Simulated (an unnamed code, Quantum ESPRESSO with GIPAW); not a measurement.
# Separating shift and quadrupolar coupling in 27Al MQMAS of a model substituted crystal

The structure was built from a prototype and need not be the compound's stable phase.

The model is Al3ScH12O12, made from AlH3O3: 1 of 4 Al replaced by Sc at random, relaxed by DFT; shifts by GIPAW (PBE, against aqueous Al3+), field gradients by PAW. The triple-quantum MAS spectrum is simulated at 14.1 T (156.6 MHz, spin 5/2), sheared, with both axes in ppm so that δ_F1 = δ_iso − (10/17) δ_QIS and the centre of gravity δ_F2 = δ_iso + δ_QIS.

| ridge | atoms | δ_F1 (ppm) | δ_F2 (ppm) |
| --- | --- | --- | --- |
| 1 | 1 | 25.24 | -1.75 |
| 2 | 1 | 18.18 | 3.51 |
| 3 | 1 | 16.68 | 11.92 |

Q: What are the isotropic shift and the quadrupolar product behind each ridge?

δ_iso = (17 δ_F1 + 10 δ_F2) / 27 and δ_QIS = (17/27)(δ_F2 − δ_F1) = −6000 (P_Q/ν0)² ppm, with P_Q = |C_Q| (1 + η²/3)^½.

| ridge | δ_iso (ppm) | P_Q (MHz) | surroundings in the model | mean bond (Å) | bridge angle (°) |
| --- | --- | --- | --- | --- | --- |
| 1 | 15.2 | 8.33 | Al[6] | 1.940 | - |
| 2 | 12.7 | 6.14 | Al[6] | 1.926 | - |
| 3 | 14.9 | 3.50 | Al[6] | 1.953 | - |

The last columns come from the model and can't be read from the spectrum alone. Sites with P_Q over about 8 MHz are hard to excite and would be weak in a measured spectrum. This is a single arrangement with periodic repeats, not an average over the disorder. In tests on four oxide crystals this set-up gave field gradients 4 to 9 % above those of a second PAW code at oxygen, and 6 % below at Al in corundum. The k mesh (2×2×2, shifted) is coarse and was not converged for this cell. The reference line of 27Al has a scatter of 4.0 ppm.

Wall times in the study that this comes from, which may hold more runs than are used here (PBE, ScAl3H12O12, 28 atoms), on shared hosts:

| program | run | k-mesh | cutoff | hardware | wall time |
| --- | --- | --- | --- | --- | --- |
| unnamed code | SCF and fields at the nuclei | 3×3×3 | 420 eV | 4 threads of Arm Neoverse V1 | 12 s |

Each time is that of one step. Some steps read the files of earlier runs, which need not all be listed here.

[Hosts, paths, dates, database ids (printed as entryN), source tags and the programs' standing remarks are cut or masked in the printed files.]

[Where a shifted k mesh is named, it is that of the shielding runs; field gradients and relaxations by the unnamed code can have run on the unshifted mesh.]

[This study's Quantum ESPRESSO runs used a patched development version (8.0dev).]
